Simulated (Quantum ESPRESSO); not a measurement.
## HfS2 (P-3m1): what a setting does to the phonons

Wanted: convergence of the phonon frequencies of HfS2 (P-3m1).

Method: DFT LDA, scalar-relativistic, plane waves, PseudoDojo norm-conserving pseudopotentials, in Quantum ESPRESSO 7.5.

**Measured values to reproduce.**

For HfS2, 1T layered (bulk crystal), “Stress-Tuned Optical Transitions in Layered 1T-MX2 (M=Hf, Zr, Sn; X=S, Se) Crystals” (2022, pmc:9565717) quotes earlier work: lattice constant a (a, quoted experimental value) 3.63 Å [Literature value; measurement temperature not stated.]; lattice constant c (c, quoted experimental value) 5.86 Å [Literature value; measurement temperature not stated.].

For HfS2, 1T (CVT-grown single crystal with iodine transport agent, 300 K), “The effect of temperature and excitation energy on Raman scattering in bulk HfS2” (2022, arxiv:2212.05924) gives, by Raman scattering, 1.96 eV excitation: Raman mode (Eg (in-plane) at Gamma) 260.8 cm⁻¹; Raman mode (A1g (out-of-plane) at Gamma) 337.4 cm⁻¹.

## (1) The structure

The structure is trigonal, space group P-3m1 (No. 164). The conventional cell has a = 3.640 Å, b = 3.640 Å, c = 6.056 Å, α = 90.00°, β = 90.00°, γ = 120.00°. Nearest to Hf lie 6 S at 2.54 Å. Nearest to S lie 3 Hf at 2.54 Å. Farther neighbours and most contacts between anions are not listed.

## (2) A first look

A cheap run with smearing and empty bands tells whether the crystal has a gap, which decides between fixed occupations and smearing later on.

File probe.in:

```
&control
   calculation = 'scf'
   prefix = 'x'
   outdir = './tmp'
   pseudo_dir = './pseudo'
   tprnfor = .true.
   tstress = .true.
   verbosity = 'high'
/
&system
   ibrav = 0
   nat = 3
   ntyp = 2
   ecutwfc = 58.0
   occupations = 'smearing'
   smearing = 'gaussian'
   degauss = 0.01
/
&electrons
   conv_thr = 1.0d-07
   mixing_beta = 0.7
   electron_maxstep = 100
/
ATOMIC_SPECIES
 Hf    178.4900  Hf.upf
 S      32.0600  S.upf
CELL_PARAMETERS angstrom
     3.639664180    0.000000000    0.000000000
    -1.819832090    3.152041640    0.000000000
     0.000000000    0.000000000    6.055562470
ATOMIC_POSITIONS crystal
 Hf     0.000000000   0.000000000   0.000000000
 S      0.666666670   0.333333330   0.763952050
 S      0.333333330   0.666666670   0.236047950
K_POINTS automatic
 6 6 4 0 0 0
```

Command:

```sh
> OMP_NUM_THREADS=1 mpirun -n 8 pw.x -nk 8 -in probe.in > probe.out
```

Log:

```text
[banners, grids, parts of the stress and lines that vanish by symmetry left out]
Program PWSCF v.7.5
     Message from routine setup:
     using ibrav=0 with symmetry is DISCOURAGED, use correct ibrav instead
[...]
kinetic-energy cutoff     =      58.0000  Ry
     charge density cutoff     =     232.0000  Ry
     scf convergence threshold =      1.0E-07
[...]
Exchange-correlation= SLA  PW   NOGX NOGC
                           (   1   4   0   0   0   0   0)
[...]
12 Sym. Ops., with inversion, found
[...]
(     0          1          0      )
                  (     0          0          1      )
[...]
(  0.0000000  1.0000000  0.0000000 )
                  (  0.0000000  0.0000000  1.0000000 )
[...]
(    -1         -1          0      )
                  (     0          0         -1      )
[...]
(    -1          0          0      )
                  (     0          0          1      )
[...]
( -0.8660254 -0.5000000  0.0000000 )
                  (  0.0000000  0.0000000  1.0000000 )
[...]
number of k points=    24  Gaussian smearing, width (Ry)=  0.0100
[...]
End of self-consistent calculation
[...]
the Fermi energy is     6.9928 ev
!    total energy              =    -157.47631878 Ry
[...]
convergence has been achieved in   8 iterations
[...]
atom    1 type  1   force =     0.00000000   -0.00000000    0.00000000
     atom    2 type  2   force =     0.00000000    0.00000000    0.01199817
     atom    3 type  2   force =     0.00000000   -0.00000000   -0.01199817
[...]
Total force =     0.016968     Total SCF correction =     0.000236
[...]
total   stress  (Ry/bohr**3)                   (kbar)     P=      -45.36
[...]
XML data file, charge density, pseudopotentials, collected wavefunctions

   JOB DONE.
```

It took 3.6 s on 8 MPI ranks of Arm Neoverse V2, shared host; 27 s of CPU time.

Read from the output:

* volume per atom: 23.16 Å³
* pressure: -4.536 GPa
* gap on the k-mesh: 1.072 eV

A gap of 1.1 eV opens on this mesh, so the crystal is taken as an insulator; the start stands at -4.5 GPa.

## (3) Relaxing the cell and atoms

The relaxation runs at a cutoff a fifth above that of the response, since stress converges more slowly with the basis than frequencies do. Forces and stress are brought to rest with tight thresholds.

File relax.in:

```
&control
   calculation = 'vc-relax'
   prefix = 'x'
   outdir = './tmp'
   pseudo_dir = './pseudo'
   tprnfor = .true.
   tstress = .true.
   forc_conv_thr = 2.0d-05
   etot_conv_thr = 1.0d-07
   nstep = 40
/
&system
   ibrav = 0
   nat = 3
   ntyp = 2
   ecutwfc = 70
   occupations = 'fixed'
   nbnd = 14
/
&electrons
   conv_thr = 1.0d-11
   mixing_beta = 0.7
   electron_maxstep = 100
/
&ions
/
&cell
   press_conv_thr = 0.2
/
ATOMIC_SPECIES
 Hf    178.4900  Hf.upf
 S      32.0600  S.upf
CELL_PARAMETERS angstrom
     3.639664180    0.000000000    0.000000000
    -1.819832090    3.152041640    0.000000000
     0.000000000    0.000000000    6.055562470
ATOMIC_POSITIONS crystal
 Hf     0.000000000   0.000000000   0.000000000
 S      0.666666670   0.333333330   0.763952050
 S      0.333333330   0.666666670   0.236047950
K_POINTS automatic
 9 9 4 0 0 0
```

Command:

```sh
> OMP_NUM_THREADS=1 mpirun -n 8 pw.x -nk 8 -in relax.in > relax.out
```

Log:

```text
[banners, grids, parts of the stress and lines that vanish by symmetry left out]
[banner, memory and clock lines left out]
Program PWSCF v.7.5

[...]
kinetic-energy cutoff     =      70.0000  Ry
     charge density cutoff     =     280.0000  Ry
     scf convergence threshold =      1.0E-11
[...]
energy convergence thresh.=      1.0E-07
     force convergence thresh. =      2.0E-05
     press convergence thresh. =      2.0E-01
     Exchange-correlation= SLA  PW   NOGX NOGC
                           (   1   4   0   0   0   0   0)
[...]
12 Sym. Ops., with inversion, found
[...]
number of k points=    43
[...]
End of self-consistent calculation
[...]
highest occupied, lowest unoccupied level (ev):     6.4794    7.5531
!    total energy              =    -157.47717763 Ry
[...]
convergence has been achieved in  13 iterations
[...]
atom    1 type  1   force =     0.00000000    0.00000000    0.00000000
     atom    2 type  2   force =     0.00000000    0.00000000    0.01173002
     atom    3 type  2   force =    -0.00000000    0.00000000   -0.01173002
     Total force =     0.016589     Total SCF correction =     0.000001
[...]
total   stress  (Ry/bohr**3)                   (kbar)     P=      -46.06
[...]
number of bfgs steps    =   0
[...]
CELL_PARAMETERS (angstrom)
[...]
ATOMIC_POSITIONS (crystal)
Hf               0.0000000000        0.0000000000        0.0000000000
S                0.6666666700        0.3333333300        0.7649771010
S                0.3333333300        0.6666666700        0.2350228990
[...]
New effective cutoffs (rho, wfc):  284.66   71.25
[...]
End of self-consistent calculation
[...]
highest occupied, lowest unoccupied level (ev):     6.7592    7.8209
!    total energy              =    -157.47991404 Ry
[...]
convergence has been achieved in  13 iterations
[...]
atom    1 type  1   force =     0.00000000   -0.00000000    0.00000000
     atom    2 type  2   force =    -0.00000000   -0.00000000   -0.00171120
     atom    3 type  2   force =     0.00000000    0.00000000    0.00171120
     Total force =     0.002420     Total SCF correction =     0.000001
[...]
total   stress  (Ry/bohr**3)                   (kbar)     P=      -20.83
[...]
number of bfgs steps    =   1
[...]
CELL_PARAMETERS (angstrom)
[...]
ATOMIC_POSITIONS (crystal)
Hf               0.0000000000       -0.0000000000        0.0000000000
[...]
New effective cutoffs (rho, wfc):  289.33   72.42
[...]
End of self-consistent calculation
[...]
highest occupied, lowest unoccupied level (ev):     7.0249    8.0334
!    total energy              =    -157.48072841 Ry
[...]
convergence has been achieved in  12 iterations
[...]
atom    1 type  1   force =    -0.00000000   -0.00000000   -0.00000000
     atom    2 type  2   force =     0.00000000   -0.00000000   -0.01054244
     atom    3 type  2   force =    -0.00000000    0.00000000    0.01054244
     Total force =     0.014909     Total SCF correction =     0.000002
[...]
total   stress  (Ry/bohr**3)                   (kbar)     P=       -0.97
[...]
number of bfgs steps    =   2
[...]
CELL_PARAMETERS (angstrom)
[...]
ATOMIC_POSITIONS (crystal)
[...]
New effective cutoffs (rho, wfc):  290.84   72.81
[...]
Total force =     0.005989     Total SCF correction =     0.000005
[...]
total   stress  (Ry/bohr**3)                   (kbar)     P=       -1.86
[...]
number of bfgs steps    =  10
[...]
highest occupied, lowest unoccupied level (ev):     8.3897    8.9929
!    total energy              =    -157.48291839 Ry
[...]
convergence has been achieved in  10 iterations
[...]
Total force =     0.004419     Total SCF correction =     0.000000
[...]
total   stress  (Ry/bohr**3)                   (kbar)     P=       -0.93
[...]
number of bfgs steps    =  11
[...]
highest occupied, lowest unoccupied level (ev):     8.3171    8.9516
!    total energy              =    -157.48297120 Ry
[...]
convergence has been achieved in   8 iterations
[...]
Total force =     0.002057     Total SCF correction =     0.000005
[...]
total   stress  (Ry/bohr**3)                   (kbar)     P=       -1.08
[...]
number of bfgs steps    =  12
[...]
New effective cutoffs (rho, wfc):  317.12   79.50
[...]
highest occupied, lowest unoccupied level (ev):     8.2761    8.9302
!    total energy              =    -157.48298082 Ry
[...]
convergence has been achieved in  10 iterations
[...]
atom    2 type  2   force =    -0.00000000    0.00000000    0.00012018
     atom    3 type  2   force =     0.00000000    0.00000000   -0.00012018
     Total force =     0.000170     Total SCF correction =     0.000001
[...]
total   stress  (Ry/bohr**3)                   (kbar)     P=       -0.24
[...]
number of bfgs steps    =  13
[...]
CELL_PARAMETERS (angstrom)
[...]
ATOMIC_POSITIONS (crystal)
[...]
New effective cutoffs (rho, wfc):  317.10   79.49
[...]
End of self-consistent calculation
[...]
highest occupied, lowest unoccupied level (ev):     8.2764    8.9310
!    total energy              =    -157.48298090 Ry
[...]
convergence has been achieved in   9 iterations
[...]
atom    1 type  1   force =     0.00000000    0.00000000    0.00000000
     atom    2 type  2   force =    -0.00000000   -0.00000000    0.00001039
     atom    3 type  2   force =     0.00000000    0.00000000   -0.00001039
     Total force =     0.000015     Total SCF correction =     0.000000
[...]
total   stress  (Ry/bohr**3)                   (kbar)     P=       -0.04
[...]
bfgs converged in  15 scf cycles and  14 bfgs steps
[...]
End of BFGS Geometry Optimization
     Final enthalpy           =    -157.4829809029 Ry
     File ./tmp/x.bfgs deleted, as requested
[...]
CELL_PARAMETERS (angstrom)
[...]
ATOMIC_POSITIONS (crystal)
[...]
S                0.6666666700        0.3333333300        0.7459948695
S                0.3333333300        0.6666666700        0.2540051305
[...]
Final scf calculation at the relaxed structure.
[...]
kinetic-energy cutoff     =      70.0000  Ry
     charge density cutoff     =     280.0000  Ry
     scf convergence threshold =      6.0E-13
[...]
press convergence thresh. =      2.0E-01
     Exchange-correlation= SLA  PW   NOGX NOGC
                           (   1   4   0   0   0   0   0)
[...]
12 Sym. Ops., with inversion, found
[...]
number of k points=    43
[...]
End of self-consistent calculation
[...]
highest occupied, lowest unoccupied level (ev):     8.2764    8.9310
!    total energy              =    -157.48296966 Ry
[...]
convergence has been achieved in  20 iterations
[...]
atom    1 type  1   force =     0.00000000    0.00000000    0.00000000
     atom    2 type  2   force =    -0.00000000   -0.00000000    0.00001032
     atom    3 type  2   force =     0.00000000    0.00000000   -0.00001032
     Total force =     0.000015     Total SCF correction =     0.000000
[...]
total   stress  (Ry/bohr**3)                   (kbar)     P=       -0.06
[...]
XML data file, charge density, pseudopotentials, collected wavefunctions
```

It took 1.9 min on 8 MPI ranks; 15 min of CPU time.

The steps of the relaxation:

| step | energy less that of the first step (eV) | largest force (eV/Å) | pressure (GPa) | volume (Å³) |
| --- | --- | --- | --- | --- |
| 1 | 0.0000 | 0.3016 | -4.61 | 69.47 |
| 2 | -0.0372 | 0.0440 | -2.08 | 67.85 |
| 3 | -0.0483 | 0.2711 | -0.10 | 66.51 |
| 4 | -0.0518 | 0.2585 | 0.13 | 66.14 |
| 5 | -0.0557 | 0.2025 | 0.13 | 65.80 |
| 6 | -0.0594 | 0.1117 | 0.01 | 65.35 |
| 7 | -0.0617 | 0.0175 | -0.15 | 64.83 |
| 8 | -0.0636 | 0.0280 | -0.24 | 64.42 |
| 9 | -0.0669 | 0.0671 | -0.30 | 63.83 |
| 10 | -0.0713 | 0.0960 | -0.30 | 63.05 |
| 11 | -0.0761 | 0.1089 | -0.19 | 62.01 |
| 12 | -0.0781 | 0.0803 | -0.09 | 61.54 |
| 13 | -0.0788 | 0.0374 | -0.11 | 61.80 |
| 14 | -0.0790 | 0.0031 | -0.02 | 61.93 |
| 15 | -0.0790 | 0.0003 | 0.00 | 61.92 |
| 16 | -0.0788 | 0.0003 | -0.01 | 61.92 |

| conventional cell, symmetrised | before | after | change |
| --- | --- | --- | --- |
| a (Å) | 3.640 | 3.549 | -2.5 % |
| b (Å) | 3.640 | 3.549 | -2.5 % |
| c (Å) | 6.056 | 5.675 | -6.3 % |
| volume (Å³/atom) | 23.16 | 20.64 | -10.9 % |

The atoms that moved most (Å, as changes of fractional coordinates times the final cell):

| atom | dx | dy | dz | length |
| --- | --- | --- | --- | --- |
| S2 | 0.000 | 0.000 | -0.102 | 0.102 |
| S3 | 0.000 | 0.000 | 0.102 | 0.102 |

Final coordinates:

```
Hf S
1.0
     3.54950    0.00000    0.00000
    -1.77475    3.07396    0.00000
     0.00000    0.00000    5.67529
Hf S
1 2
Direct
  0.00000 0.00000 0.00000
  0.66667 0.33333 0.74599
  0.33333 0.66667 0.25401
```

The last row of the table of steps is pw.x's closing run on a basis chosen anew for the final cell, so its energy can jump.

This step gave:

- volume per atom: 20.64 Å³
- pressure: -0.005333 GPa
- gap on the k-mesh: 0.6546 eV

The volume changes by -10.9 % from the cell with which this run began.

## (4) Self-consistent run for the response

The response is built on this ground state, so it is converged far tighter than an energy would need. With a gap, occupations are fixed, which also allows the response to an electric field.

File scf.in:

```
&control
   calculation = 'scf'
   prefix = 'x'
   outdir = './tmp'
   pseudo_dir = './pseudo'
   tprnfor = .true.
   tstress = .true.
/
&system
   ibrav = 0
   nat = 3
   ntyp = 2
   ecutwfc = 58.0
   occupations = 'fixed'
   nbnd = 14
/
&electrons
   conv_thr = 1.0d-12
   mixing_beta = 0.7
   electron_maxstep = 100
/
ATOMIC_SPECIES
 Hf    178.4900  Hf.upf
 S      32.0600  S.upf
CELL_PARAMETERS angstrom
     3.549497893    0.000000000    0.000000000
    -1.774748947    3.073955346    0.000000000
     0.000000000    0.000000000    5.675294518
ATOMIC_POSITIONS crystal
 Hf     0.000000000   0.000000000   0.000000000
 S      0.666666667   0.333333333   0.745994870
 S      0.333333333   0.666666667   0.254005130
K_POINTS automatic
 9 9 4 0 0 0
```

Command:

```sh
> OMP_NUM_THREADS=1 mpirun -n 8 pw.x -nk 8 -in scf.in > scf.out
```

Log:

```text
[banners, grids, parts of the stress and lines that vanish by symmetry left out]
[banner, memory and clock lines left out]
Program PWSCF v.7.5

[...]
kinetic-energy cutoff     =      58.0000  Ry
     charge density cutoff     =     232.0000  Ry
     scf convergence threshold =      1.0E-12
[...]
Exchange-correlation= SLA  PW   NOGX NOGC
                           (   1   4   0   0   0   0   0)
[...]
12 Sym. Ops., with inversion, found
[...]
number of k points=    43
[...]
End of self-consistent calculation
[...]
highest occupied, lowest unoccupied level (ev):     8.2765    8.9310
!    total energy              =    -157.48292663 Ry
[...]
convergence has been achieved in  15 iterations
[...]
atom    1 type  1   force =    -0.00000000    0.00000000    0.00000000
     atom    2 type  2   force =    -0.00000000   -0.00000000    0.00000613
     atom    3 type  2   force =     0.00000000    0.00000000   -0.00000613
     Total force =     0.000009     Total SCF correction =     0.000003
[...]
total   stress  (Ry/bohr**3)                   (kbar)     P=       -0.08
[...]
XML data file, charge density, pseudopotentials, collected wavefunctions
```

The job ended after 8.1 s (8 MPI ranks).

Numbers from this step:

* pressure: -0.007667 GPa
* gap on the k-mesh: 0.6545 eV

The cell stands at -0.0077 GPa, close enough for phonons.

[end of part 1 of 8]

[Host names and launcher messages were left out of these logs when they were recorded.]

[Logs are printed without paths, hosts, clocks, repeated set-up lines and the standing remarks that a program may print on its own settings, such as how far it seeks lower states.]

[Hosts, paths, dates, database ids (printed as entryN), source tags and the programs' standing remarks are cut or masked in the printed files.]
